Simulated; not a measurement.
# CaO (Fm-3m): Tl_Ca, q = +1

Aim: the structure, spin and electronic states of Tl_Ca in CaO (Fm-3m) with charge +1. The model is a cell of 54 host atoms with 1 Ca taken out and 1 Tl put in.

Method: plane-wave PAW DFT, r2SCAN; relaxation and single points of a defect supercell at fixed charge in a uniform background.

**1. Starting point**

The cell holds 54 atoms: 26 Ca, 27 O and 1 Tl. Its edges and angles: a = 10.173 Å, b = 10.173 Å, c = 10.173 Å, α = 60.0°, β = 60.0°, γ = 60.0°. It derives from CaO (space group Fm-3m). Nearest the centre at fractional (0.667, 0.667, 0.333): Tl51 at 0.00 Å, O28 at 2.40 Å, O44 at 2.40 Å, O32 at 2.40 Å, O34 at 2.40 Å, O46 at 2.40 Å, O50 at 2.40 Å, Ca21 at 3.39 Å. The cell carries charge +1.

As a file:

```xyz
54
Lattice="0.0000 7.1931 7.1931 7.1931 0.0000 7.1931 7.1931 7.1931 0.0000" Properties=species:S:1:pos:R:3 pbc="T T T"
Ca    0.0000    0.0000    0.0000
O     2.3977    2.3977    2.3977
Ca    2.3977    2.3977    0.0000
O     4.7954    4.7954    2.3977
Ca    4.7954    4.7954    0.0000
O     7.1931    7.1931    2.3977
Ca    2.3977    0.0000    2.3977
O     4.7954    2.3977    4.7954
Ca    4.7954    2.3977    2.3977
O     7.1931    4.7954    4.7954
Ca    7.1931    4.7954    2.3977
O     9.5908    7.1931    4.7954
Ca    4.7954    0.0000    4.7954
O     7.1931    2.3977    7.1931
Ca    7.1931    2.3977    4.7954
O     9.5908    4.7954    7.1931
Ca    9.5908    4.7954    4.7954
O    11.9885    7.1931    7.1931
Ca    0.0000    2.3977    2.3977
O     2.3977    4.7954    4.7954
Ca    2.3977    4.7954    2.3977
O     4.7954    7.1931    4.7954
Ca    4.7954    7.1931    2.3977
O     7.1931    9.5908    4.7954
Ca    2.3977    2.3977    4.7954
O     4.7954    4.7954    7.1931
Ca    4.7954    4.7954    4.7954
O     7.1931    7.1931    7.1931
Ca    7.1931    7.1931    4.7954
O     9.5908    9.5908    7.1931
Ca    4.7954    2.3977    7.1931
O     7.1931    4.7954    9.5908
Ca    7.1931    4.7954    7.1931
O     9.5908    7.1931    9.5908
Ca    9.5908    7.1931    7.1931
O    11.9885    9.5908    9.5908
Ca    0.0000    4.7954    4.7954
O     2.3977    7.1931    7.1931
Ca    2.3977    7.1931    4.7954
O     4.7954    9.5908    7.1931
Ca    4.7954    9.5908    4.7954
O     7.1931   11.9885    7.1931
Ca    2.3977    4.7954    7.1931
O     4.7954    7.1931    9.5908
Ca    4.7954    7.1931    7.1931
O     7.1931    9.5908    9.5908
Ca    7.1931    9.5908    7.1931
O     9.5908   11.9885    9.5908
Ca    4.7954    4.7954    9.5908
O     7.1931    7.1931   11.9885
Tl    7.1931    7.1931    9.5908
O     9.5908    9.5908   11.9885
Ca    9.5908    9.5908    9.5908
O    11.9885   11.9885   11.9885
```

Screening for the image-charge correction: ε∞ = 3.85, ε0 = 16.67, computed on the host (DFPT, PBEsol, on the r2SCAN cell), and a cell off the functional's own equilibrium shifts the ionic part.

The cell's shortest repeat is 10.2 Å.

Spin is on, and the cell's moment is fixed at 2 μB.

**2. Relaxing the atoms, r2SCAN**

Random displacements of about 0.05 Å break the site symmetry at the start, so that the relaxation can reach a distorted minimum if there is one. Forces are taken at one point at (¼, ¼, ¼). The cell holds 1 electron fewer than the neutral one, with a uniform background that keeps it neutral on the whole. The moment is locked at 2 μB to get this spin state; other moments, where tried, are runs of their own.

The input, qp1_M2.relax/input.yaml:

```yaml
crystal:
  lattice:
    - [0.0, 2.39769239, 2.39769239]
    - [2.39769239, 0.0, 2.39769239]
    - [2.39769239, 2.39769239, 0.0]
  atoms:
    - { symbol: Ca, position: [0.0, 0.0, 0.0] }
    - { symbol: O, position: [0.5, 0.5, 0.5] }
  supercell: [3, 3, 3]
  defects: [{ substitution: { at: 50, symbol: Tl } }]
total_charge: 1
basis:
  ecutwfc: 500
  xc_grid: 2
hamiltonian:
  xc: r2scan
  pseudopotentials: { kind: paw, paw: { folder: soft_1 } }
kpoints:
  mp_grid: { grid: [1, 1, 1], shift: [0.25, 0.25, 0.25] }
magnetization:
  spin_polarized: true
  initial_magnetization: 2
  spin_locking: { lock_magnetization: hard }
scf:
  occupations: { method: fixed }
  max_iter: 100
output:
  forces: true
  charged_corrections: { epsilon: 3.85, static_epsilon: 16.67 }
relax:
  f_tol: 0.02
  max_steps: 80
  random_displacement: { amplitude: 0.05, seed: 5003 }
checkpoint:
  write: "../qp1_M2.relax.run"
  compress: false
  write_wavefunctions: true
  write_every: 100000
```

Command:

```sh
dft run input.yaml --threads 4 --pin off --max-ram 15073MiB --backend cpu --events-out ev --progress --plain --runs-dir out
```

Numbers of over 12 decimals in the logs are rounded to 6 here.

Output:

```text
[... repeated set-up lines and file paths are left out, and long positions are rounded to six places ...]
Warning: This run holds its total moment fixed (magnetization.spin_locking.lock_magnetization: hard) and mixes its density by anderson or broyden (scf.mixing.algorithm, typed or taken by auto). [...]
Engine: dft, aarch64-unknown-linux-gnu
Pseudopotentials: kind: paw
Pseudopotential: Ca, paw, valence charge 10, recommended cutoff 500 eV (meta_gga), soft_1/Ca.paw
Pseudopotential: O, paw, valence charge 6, recommended cutoff 500 eV (meta_gga), soft_1/O.paw
Pseudopotential: Tl, paw, valence charge 13, recommended cutoff 500 eV (meta_gga), soft_1/Tl.paw
Functional definition: r2SCAN
  parameter k0 = 0.174
  parameter k1 = 0.065
  parameter a1 = 4.9479
  exchange = r2scan_x(k0 = k0, k1 = k1, a1 = a1)
  correlation = r2scan_c
Crystal: 54 atoms, lattice volume = 744.345 Å³
Basis set: ecut = 500 eV, 18883 PW (Γ), exchange–correlation on 150×150×150 points (8 copies of the dense FFT grid, shifted against one another)
Bands: 272, of which v1, the nominal top of the filled ones, is band 217 counted from 1 (216 counted from 0)
Symmetry: 1 space group operations
k-points: 1
Non-local potential: Ca, projectors of the file, l = 0: 3, l = 1: 2, l = 2: 2
Non-local potential: O, projectors of the file, l = 0: 2, l = 1: 2, l = 2: 1
Non-local potential: Tl, projectors of the file, l = 0: 2, l = 1: 2, l = 2: 2, l = 3: 1
PAW form: soft (Blöchl's): semilocal exchange-correlation on the pseudo side does not see the compensation charge
PAW frozen core: Ca, regenerated for the run's functional (the file was generated under x = pbe(κ = 0.804, μ = 0.219515), c = pbe(β = 0.066725))
PAW frozen core: O, regenerated for the run's functional (the file was generated under x = pbe(κ = 0.804, μ = 0.219515), c = pbe(β = 0.066725))
PAW frozen core: Tl, regenerated for the run's functional (the file was generated under x = pbe(κ = 0.804, μ = 0.219515), c = pbe(β = 0.066725))
PAW one-centre angular grid: Ca, 302 points (default); XC on 160 Gauss nodes
PAW one-centre angular grid: O, 302 points (default); XC on 160 Gauss nodes
PAW one-centre angular grid: Tl, 590 points (default); XC on 160 Gauss nodes
Initial density: superposition of atomic densities (chi_scale 0.1, normalization cell, long waves kept (reshape's long-wave potential 0.06 eV rms))
Starting moments: Σ|m| = 2 μB on 54 of 54 sites
Initial wavefunctions: pseudopotential atomic-orbital guess
Functional: x = r2scan, c = r2scan; τ floored in thin density (d = 2e-4 eV/Å³)
SCF iter   1: F=—  HF=-74285.719762 eV  |F-HF|=—  |Δ(HF+E_count)|=         —  Δρ=4.65e-2 (↑4.15e-2 ↓4.65e-2)  dr2=5.42e1  dr2_τ=3.27e-1  dr2_m=3.20e-1  M=2.000 μB ∫|m|=2.069 μB  β_m=1.20  ethr=3.10e-3  ⟨swp⟩=5.0  Hψ=1665  notcnv=0  defer=108
preconditioner: auto → Resta (q_TF=auto, 2.494 Å⁻¹)  ε∞=3.2  [insulator: Δε(μ)=0.105 eV  Ē_g=18.115 eV  n_scr=180 (ndim 8)  ℏωp=26.6 eV  f_vac=0.000  ε∞_Penn≈3.2]
spin=Collinear: Resta preconditioning applied to the charge; magnetization (m = ρ↑ − ρ↓) channel mixes plain (no charge-response kernel on spin).
SCF iter   2: F=—  HF=-74279.539750 eV  |F-HF|=—  |Δ(HF+E_count)|=    6.18e0  Δρ=1.98e-2 (↑1.97e-2 ↓1.98e-2)  dr2=1.30e1  dr2_τ=2.05e-1  dr2_m=7.57e-3  M=2.000 μB ∫|m|=2.188 μB  β_m=1.20  ethr=3.10e-3  ⟨swp⟩=6.0  Hψ=1630  notcnv=0  defer=106  κ⁻¹=1.0e0(r=1)
SCF iter   3: F=—  HF=-74278.749661 eV  |F-HF|=—  |Δ(HF+E_count)|=   7.90e-1  Δρ=1.35e-2 (↑1.21e-2 ↓1.35e-2)  dr2=5.18e0  dr2_τ=5.75e-2  dr2_m=6.69e-2  M=2.000 μB ∫|m|=2.232 μB  β_m=1.20  ethr=2.99e-3  ⟨swp⟩=2.5  Hψ=772  notcnv=0  defer=104  κ⁻¹=6.2e-2(r=2)
SCF iter   4: F=—  HF=-74279.473832 eV  |F-HF|=—  |Δ(HF+E_count)|=   7.24e-1  Δρ=7.93e-3 (↑6.98e-3 ↓7.93e-3)  dr2=1.36e0  dr2_τ=2.93e-2  dr2_m=7.48e-2  M=2.000 μB ∫|m|=2.268 μB  β_m=1.20  ethr=1.19e-3  ⟨swp⟩=2.0  Hψ=740  notcnv=0  defer=105  κ⁻¹=5.3e-2(r=3)
SCF iter   5: F=—  HF=-74279.830356 eV  |F-HF|=—  |Δ(HF+E_count)|=   3.57e-1  Δρ=7.63e-3 (↑3.83e-3 ↓7.63e-3)  dr2=7.21e-1  dr2_τ=1.53e-2  dr2_m=7.40e-2  M=2.000 μB ∫|m|=2.308 μB  β_m=1.20  ethr=3.14e-4  ⟨swp⟩=2.5  Hψ=846  notcnv=0  defer=105  κ⁻¹=5.9e-3(r=4)
SCF iter   6: F=—  HF=-74279.882475 eV  |F-HF|=—  |Δ(HF+E_count)|=   5.21e-2  Δρ=4.19e-3 (↑2.43e-3 ↓4.19e-3)  dr2=2.43e-1  dr2_τ=5.33e-3  dr2_m=2.11e-2  M=2.000 μB ∫|m|=2.287 μB  β_m=1.20  ethr=1.66e-4  ⟨swp⟩=3.0  Hψ=642  notcnv=0  defer=106  κ⁻¹=4.2e-3(r=5)
SCF iter   7: F=—  HF=-74279.899190 eV  |F-HF|=—  |Δ(HF+E_count)|=   1.67e-2  Δρ=2.83e-3 (↑1.71e-3 ↓2.83e-3)  dr2=1.19e-1  dr2_τ=2.31e-3  dr2_m=8.25e-3  M=2.000 μB ∫|m|=2.290 μB  β_m=1.20  ethr=5.59e-5  ⟨swp⟩=2.0  Hψ=586  notcnv=0  defer=106  κ⁻¹=7.4e-4(r=6)
SCF iter   8: F=—  HF=-74279.908581 eV  |F-HF|=—  |Δ(HF+E_count)|=   9.39e-3  Δρ=9.80e-4 (↑6.96e-4 ↓9.80e-4)  dr2=1.24e-2  dr2_τ=2.87e-4  dr2_m=1.21e-3  M=2.000 μB ∫|m|=2.295 μB  β_m=1.20  ethr=2.74e-5  ⟨swp⟩=3.0  Hψ=640  notcnv=0  defer=106  κ⁻¹=1.6e-4(r=7)
SCF iter   9: F=—  HF=-74279.910895 eV  |F-HF|=—  |Δ(HF+E_count)|=   2.31e-3  Δρ=3.67e-4 (↑3.17e-4 ↓3.67e-4)  dr2=1.93e-3  dr2_τ=6.18e-5  dr2_m=9.46e-5  M=2.000 μB ∫|m|=2.290 μB  β_m=1.20  ethr=2.85e-6  ⟨swp⟩=2.0  Hψ=669  notcnv=0  defer=106  κ⁻¹=1.1e-4(r=8)
SCF iter  10: F=—  HF=-74279.913419 eV  |F-HF|=—  |Δ(HF+E_count)|=   2.52e-3  Δρ=2.18e-4 (↑1.76e-4 ↓2.18e-4)  dr2=6.12e-4  dr2_τ=2.06e-5  dr2_m=2.88e-5  M=2.000 μB ∫|m|=2.291 μB  β_m=1.20  ethr=4.44e-7  ⟨swp⟩=2.0  Hψ=742  notcnv=0  defer=106  κ⁻¹=8.1e-5(r=8)
SCF iter  11: F=—  HF=-74279.913671 eV  |F-HF|=—  |Δ(HF+E_count)|=   2.51e-4  Δρ=1.41e-4 (↑1.17e-4 ↓1.41e-4)  dr2=2.40e-4  dr2_τ=9.51e-6  dr2_m=1.18e-5  M=2.000 μB ∫|m|=2.290 μB  β_m=1.20  ethr=1.41e-7  ⟨swp⟩=2.0  Hψ=559  notcnv=0  defer=106  κ⁻¹=4.2e-5(r=8)
SCF iter  12: F=—  HF=-74279.913819 eV  |F-HF|=—  |Δ(HF+E_count)|=   1.48e-4  Δρ=8.10e-5 (↑6.09e-5 ↓8.10e-5)  dr2=6.44e-5  dr2_τ=2.82e-6  dr2_m=3.87e-6  M=2.000 μB ∫|m|=2.290 μB  β_m=1.20  ethr=5.52e-8  ⟨swp⟩=2.0  Hψ=615  notcnv=0  defer=106  κ⁻¹=1.5e-5(r=8)
SCF iter  13: F=—  HF=-74279.913862 eV  |F-HF|=—  |Δ(HF+E_count)|=   4.37e-5  Δρ=3.20e-5 (↑2.76e-5 ↓3.20e-5)  dr2=1.01e-5  dr2_τ=4.37e-7  dr2_m=5.97e-7  M=2.000 μB ∫|m|=2.290 μB  β_m=1.20  ethr=1.48e-8  ⟨swp⟩=2.0  Hψ=667  notcnv=0  defer=106  κ⁻¹=7.7e-6(r=8)
SCF iter  14: F=-74279.913869 eV  HF=-74279.913869 eV  |F-HF|=3.32e-8  |Δ(HF+E_count)|=   6.98e-6  Δρ=1.50e-5 (↑1.19e-5 ↓1.50e-5)  dr2=3.04e-6  dr2_τ=5.45e-8  dr2_m=9.57e-8  M=2.000 μB ∫|m|=2.290 μB  ethr=2.30e-9  ⟨swp⟩=3.5  Hψ=1175  notcnv=0
SCF 1 converged in 14 iterations: F = -74279.913869 eV  dr2 = 3.04e-6
[...]
SCF iter   9: F=—  HF=-74280.773754 eV  |F-HF|=—  |Δ(HF+E_count)|=   1.73e-7  Δρ=8.24e-6 (↑5.07e-6 ↓8.24e-6)  dr2=4.84e-7  dr2_τ=4.90e-9  dr2_m=2.22e-8  M=2.000 μB ∫|m|=2.377 μB  β_m=1.20  ethr=1.63e-10  ⟨swp⟩=2.0  Hψ=642  notcnv=0  defer=99  κ⁻¹=2.8e-6(r=8)
SCF iter  10: F=—  HF=-74280.773754 eV  |F-HF|=—  |Δ(HF+E_count)|=   1.94e-7  Δρ=7.32e-6 (↑4.16e-6 ↓7.32e-6)  dr2=3.56e-7  dr2_τ=1.85e-9  dr2_m=1.84e-8  M=2.000 μB ∫|m|=2.377 μB  β_m=1.20  ethr=1.11e-10  ⟨swp⟩=2.0  Hψ=643  notcnv=0  defer=99  κ⁻¹=1.7e-5(r=8)
SCF iter  11: F=—  HF=-74280.773755 eV  |F-HF|=—  |Δ(HF+E_count)|=   1.46e-7  Δρ=6.82e-6 (↑3.81e-6 ↓6.82e-6)  dr2=3.08e-7  dr2_τ=1.46e-9  dr2_m=1.66e-8  M=2.000 μB ∫|m|=2.377 μB  β_m=1.20  ethr=8.20e-11  ⟨swp⟩=2.0  Hψ=717  notcnv=0  defer=99  κ⁻¹=1.8e-5(r=8)
SCF iter  12: F=—  HF=-74280.773755 eV  |F-HF|=—  |Δ(HF+E_count)|=   1.41e-7  Δρ=6.23e-6 (↑3.52e-6 ↓6.23e-6)  dr2=2.60e-7  dr2_τ=1.40e-9  dr2_m=1.36e-8  M=2.000 μB ∫|m|=2.377 μB  β_m=1.20  ethr=7.10e-11  ⟨swp⟩=2.0  Hψ=717  notcnv=0  defer=99  κ⁻¹=5.8e-5(r=8)
SCF iter  13: F=—  HF=-74280.773755 eV  |F-HF|=—  |Δ(HF+E_count)|=   4.36e-7  Δρ=3.85e-6 (↑2.42e-6 ↓3.85e-6)  dr2=1.12e-7  dr2_τ=1.05e-9  dr2_m=5.01e-9  M=2.000 μB ∫|m|=2.377 μB  β_m=1.20  ethr=6.00e-11  ⟨swp⟩=3.0  Hψ=968  notcnv=0  defer=99  κ⁻¹=4.9e-5(r=8)
SCF iter  14: F=—  HF=-74280.773755 eV  |F-HF|=—  |Δ(HF+E_count)|=   1.61e-7  Δρ=2.53e-6 (↑1.64e-6 ↓2.53e-6)  dr2=5.56e-8  dr2_τ=6.40e-10  dr2_m=2.30e-9  M=2.000 μB ∫|m|=2.377 μB  β_m=1.20  ethr=2.30e-11  ⟨swp⟩=4.0  Hψ=1530  notcnv=0  κ⁻¹=1.8e-4(r=8)
SCF iter  15: F=-74280.773755 eV  HF=-74280.773755 eV  |F-HF|=1.75e-9  |Δ(HF+E_count)|=   8.25e-8  Δρ=1.21e-6 (↑8.85e-7 ↓1.21e-6)  dr2=1.47e-8  dr2_τ=2.28e-10  dr2_m=6.56e-10  M=2.000 μB ∫|m|=2.377 μB  ethr=1.28e-11  ⟨swp⟩=4.0  Hψ=1528  notcnv=0
SCF 4 converged in 15 iterations: F = -74280.773755 eV  dr2 = 1.47e-8
relax step   4: F+E_penalty+E_count = -74280.77375536 eV  Δ(F+E_penalty+E_count) = -3.792e-3 eV  max|allowed force component| = 1.590e-2 eV/Å  Δτ_max = 0.0169 Å  (15 SCF iters, accepted)
NSCF: frozen V_eff on 1 k-points
the band table was solved once a step of the walk had ended and its energy, with any forces and stress, was formed, with the checks that follow a solve (2463 applications of the Hamiltonian). They found nothing against the state; [...]
iter 1 solved again at ethr=3.41e-12 eV; its pass at ethr=3.10e-3 eV (dr2=1.48e-8 eV) is discarded
SCF iter   1: F=—  HF=-74280.773755 eV  |F-HF|=—  |Δ(HF+E_count)|=         —  Δρ=1.21e-6 (↑8.85e-7 ↓1.21e-6)  dr2=1.47e-8  dr2_τ=2.27e-10  dr2_m=6.56e-10  M=2.000 μB ∫|m|=2.377 μB  β_m=1.20  ethr=3.41e-12  ⟨swp⟩=3.0  Hψ=1947  notcnv=0
SCF iter   2: F=-74280.773755 eV  HF=-74280.773755 eV  |F-HF|=3.22e-9  |Δ(HF+E_count)|=   1.03e-9  Δρ=9.96e-7 (↑7.08e-7 ↓9.96e-7)  dr2=9.21e-9  dr2_τ=1.09e-10  dr2_m=2.64e-10  M=2.000 μB ∫|m|=2.377 μB  ethr=3.38e-12  ⟨swp⟩=2.0  Hψ=946  notcnv=0
SCF 5 converged in 2 iterations: F = -74280.773755 eV  dr2 = 9.21e-9
NSCF: frozen V_eff on 1 k-points
the band table was solved once a step of the walk had ended and its energy, with any forces and stress, was formed, with the checks that follow a solve (1741 applications of the Hamiltonian). They found nothing against the state; [...]
SCF converged after 2 iterations
Stability not checked: this state was not tested for a lower state beside it, because the mixer in use, unlike msr1, does not test its closes by its own steps (another_mixer; see scf.mixing.algorithm and scf.lower_state_search)
Magnetization: 2.0000 μB (218.0000 up, 216.0000 down)
Absolute magnetization: 2.3552 μB (∫|ρ↑−ρ↓|, with the PAW one-centre terms)
Spin contamination: 0.0066 ħ² per cell (⟨S²⟩ above its minimum at these occupations)
Per-site moments (μB) at R_I (Å): [(0.00207067, 0.948828), (0.037019, 0.986381), (-0.00138039, 0.988577), [... 51 left out ...]
Free energy (F): -74280.773755 eV
Harris-Foulkes:  -74280.773755 eV  (|F-HF|=3.22e-9)
Internal energy: -74280.773755 eV  (E = F + TS)
E sigma→0 (E₀):  -74280.773755 eV
Fermi energy:    8.377882 (↑ 9.229539, ↓ 7.484375) eV
--- Per-component energies (eV) ---
  E_band       = -2883.966197
  E_kinetic    = 11519.578219
  E_local      = -23990.628859  (includes V_loc(G=0)·N_el)
  E_nonlocal   = 4042.850480
  E_hartree    = 7988.942317
  E_xc         = -5438.998443
  E_vxc        = -7632.905067  (∫ρ·V_xc dr)
  E_paw        = -37308.768022  (= ΣΔE_a)
  E_vpaw       = -3271.256104  (= ΣTr[D̂ρ^β])
  E_aug_tail   = 0.007230  (compensation charges beyond the density's cutoff)
  E_vtau       = 470.503358  (kinetic-family band-sum trace: ∫τ·v_τ [+ j·A + Jᵃ·Aᵃ] dr)
  E_ewald      = -31088.196517
  E_core_change = -5.560161  (= ΣΔE_core)
  E_smearing   = -0.000000  (= −TS)
  E_closure    = -0.000000  (closes the sum)
  E_deformation_potential = 19.351494  (in the stress; not in F)
  Σ components = -74280.773755   (vs F -74280.773755, Δ=0.00e0)
--- Forces (eV/Å), atoms counted from 1 ---
  atom   1  Ca    -0.00253581     0.00134008     0.00030624
  atom   2  O      0.00078768    -0.00011197    -0.00093070
  [... 25 atoms left out ...]
  atom  28  O     -0.00672032     0.01502732     0.00275139
  [... 3 atoms left out ...]
  atom  32  O     -0.01351274    -0.00222562     0.01265410
  atom  33  Ca     0.00131412    -0.00685181    -0.00329921
  atom  34  O     -0.00498209     0.01025816     0.00642120
  atom  35  Ca     0.00722883    -0.00046050    -0.00590310
  [... 8 atoms left out ...]
  atom  44  O      0.00957525    -0.01638543    -0.00994641
  atom  45  Ca     0.00165552     0.00011502     0.00380633
  atom  46  O      0.01305417     0.00628285    -0.01607669
  [... 3 atoms left out ...]
  atom  50  O      0.00752368    -0.01334364    -0.01324467
  atom  51  Tl    -0.00524110     0.00127552     0.00257117
  [... 3 atoms left out ...]
  max |Σ_I F_I| component: 7.81e-2 eV/Å
--- Charged-cell corrections in eV (Makov–Payne, q = +1.000 e, ε = 16.670) ---
  F (periodic)     = -74280.773755  (uncorrected; the corrections below are reported, never added to it)
  E_corr1          = +0.137647  (monopole, q²α_M/2εL)
  F Makov-Payne    = -74280.636108  (F + E_corr1; no measured alignment; for a localised charge, not one spread in a band: unchecked)
  no potential alignment in this run, which stands beside a crystal: run the host's input off dft write-host-input, and read the two finished runs by dft place-levels (neither reads a slab, a wire or a sheet, whose cell leaves a vacuum)
--- Band table (eV) ---
  k-point 0 ↑: bands = ["-31.4240", "-31.3888", "-31.3770", "-31.3705", [... 264 left out ...] "16.0525", "16.0620", "16.0709", "16.0714"]
  k-point 0 ↓: bands = ["-31.4268", "-31.3920", "-31.3804", "-31.3736", [... 264 left out ...] "16.0562", "16.0792", "16.0861", "16.0910"]
--- Relaxed structure (4 steps of the walk, 4 accepted, 0 SCFs on fresh bases) ---
  F+E_penalty+E_count = -74280.77375536 eV   max|allowed force component| = 1.590e-2 eV/Å
  atoms:
    - { symbol: Ca, position: [0.000628, 0.000786, -0.001187] }
    - { symbol: O, position: [0.166162, 0.166308, 0.167099] }
    [... 25 atoms left out ...]
    - { symbol: O, position: [0.491293, 0.492216, 0.507676] }
    [... 3 atoms left out ...]
    - { symbol: O, position: [0.491164, 0.840463, 0.159667] }
    - { symbol: Ca, position: [0.332122, 0.666283, 0.333797] }
    - { symbol: O, position: [0.491701, 0.840827, 0.507951] }
    - { symbol: Ca, position: [0.332237, 0.666129, 0.667285] }
    [... 8 atoms left out ...]
    - { symbol: O, position: [0.840744, 0.491594, 0.159179] }
    - { symbol: Ca, position: [0.665820, 0.332548, 0.333854] }
    - { symbol: O, position: [0.841033, 0.492171, 0.507479] }
    [... 3 atoms left out ...]
    - { symbol: O, position: [0.841113, 0.840525, 0.159311] }
    - { symbol: Tl, position: [0.666025, 0.666394, 0.333624] }
    [... 3 atoms left out ...]
```

Elapsed: 3.6 min, on 4 threads of Arm Neoverse V1, shared host; peak memory 3.2 GiB; 14 min of CPU time.

The steps of the relaxation:

```csv
step,energy less that of the first step (eV),largest force component (eV/Å)
1,0.0000,1.1271
2,-0.0219,1.1781
3,-0.8561,0.0695
4,-0.8599,0.0159
```

The atoms that moved most (Å, from the sites as typed, ahead of the random displacement, the mean shift of all atoms taken out):

```csv
atom,dx,dy,dz,length
O50,0.000,0.005,0.114,0.114
O44,-0.113,0.001,-0.001,0.113
O28,0.000,-0.005,-0.112,0.112
O32,0.002,-0.112,-0.006,0.112
O34,0.112,-0.001,0.001,0.112
O46,-0.002,0.111,0.006,0.111
Ca7,-0.019,0.001,0.001,0.019
Ca23,0.018,-0.001,-0.001,0.018
```

The largest force component ends at 0.0159 eV/Å, within the tolerance of 0.02 eV/Å. The energy fell by 0.86 eV, counted from the randomly displaced start.

Neighbours of Tl51 at the end:

```csv
atom,distance (Å)
O34,2.509
O32,2.509
O46,2.509
O28,2.510
O50,2.512
O44,2.512
Ca35,3.395
Ca39,3.395
Ca53,3.395
Ca21,3.395
Ca37,3.395
Ca13,3.396
Ca49,3.396
Ca47,3.396
Ca45,3.396
Ca33,3.396
```

(Continued in part 2 of 2.)

[Logs are printed without paths, hosts, clocks, repeated set-up lines and the standing remarks that a program may print on its own settings, such as how far it seeks lower states.]

[Hosts, paths, dates, database ids (printed as entryN), source tags and the programs' standing remarks are cut or masked in the printed files.]

[A defect's name tells the site on which it was built; relaxed atoms can leave that site.]

[For some hosts the program warned that the k-mesh of the response run may be too coarse for force constants and the static dielectric constant; such warnings are not shown here.]
